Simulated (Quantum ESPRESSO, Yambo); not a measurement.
BAs (F-43m), treated twice.

```cif
data_structure
_symmetry_space_group_name_H-M 'P 1'
_symmetry_Int_Tables_number 1
_cell_length_a 3.3778
_cell_length_b 3.3778
_cell_length_c 3.3778
_cell_angle_alpha 60.000
_cell_angle_beta 60.000
_cell_angle_gamma 60.000
_cell_volume 27.25
loop_
_atom_site_label
_atom_site_type_symbol
_atom_site_fract_x
_atom_site_fract_y
_atom_site_fract_z
_atom_site_occupancy
B1 B 0.00000 0.00000 0.00000 1
As2 As 0.25000 0.25000 0.25000 1
```

The cell and positions come from the Crystallography Open Database and are kept as given unless a step says otherwise.

The first (Yambo, G0W0 on PBE, norm-conserving files, 4×4×4 mesh, 144 bands, screening to 231.3 eV, Godby-Needs plasmon pole) moved the gap on the mesh from 1.45 eV to 1.99 eV.

**Question.** What gap does the second give (Yambo, G0W0 on PBE with spin-orbit coupling, norm-conserving files, 4×4×4 mesh, 118 bands, screening to 136.1 eV, Godby-Needs plasmon pole)?

1.83 eV, that is −0.16 eV from the first. Spin-orbit coupling splits the edge states.

In the G0W0 run levels were corrected at 2 k points alone, so a gap called «on the mesh» is the least over those, and an edge elsewhere would be missed.

A denser mesh or path gives a starting gap of 1.14 eV: the GW mesh misses a band edge, so its gaps are not the fundamental one.

Wall times in the study that this comes from, which may hold more runs than are used here (BAs, 2 atoms, cutoff 100 Ry), all on 4 MPI ranks of Arm Neoverse V1, shared host:

| program | run | level | k-mesh | bands | screening cutoff | frequencies | wall time |
| --- | --- | --- | --- | --- | --- | --- | --- |
| Quantum ESPRESSO's pw.x | SCF | PBE | 8×8×8 | – | – | – | 11 s |
| Quantum ESPRESSO's pw.x | states at fixed density | PBE | 4×4×4 | 144 | – | – | 8.8 s |
| Quantum ESPRESSO's pw.x | SCF | PBE, spin-orbit | 8×8×8 | – | – | – | 45 s |
| Quantum ESPRESSO's pw.x | states at fixed density | PBE, spin-orbit | 4×4×4 | 288 | – | – | 48 s |

Each time is that of one step. Some steps read the files of earlier runs, which need not all be listed here.

[Paths, hosts, dates, memory and timing lines, banners, echoed tables and standing remarks are left out of the program output.]

[Logs are printed without paths, hosts, clocks, repeated set-up lines and the standing remarks that a program may print on its own settings, such as how far it seeks lower states.]

[Runs of the session that timed out or met a known fault of the program may be left out.]

[Hosts, paths, dates, database ids (printed as entryN), source tags and the programs' standing remarks are cut or masked in the printed files.]

[This study's Quantum ESPRESSO runs used version 7.5.]
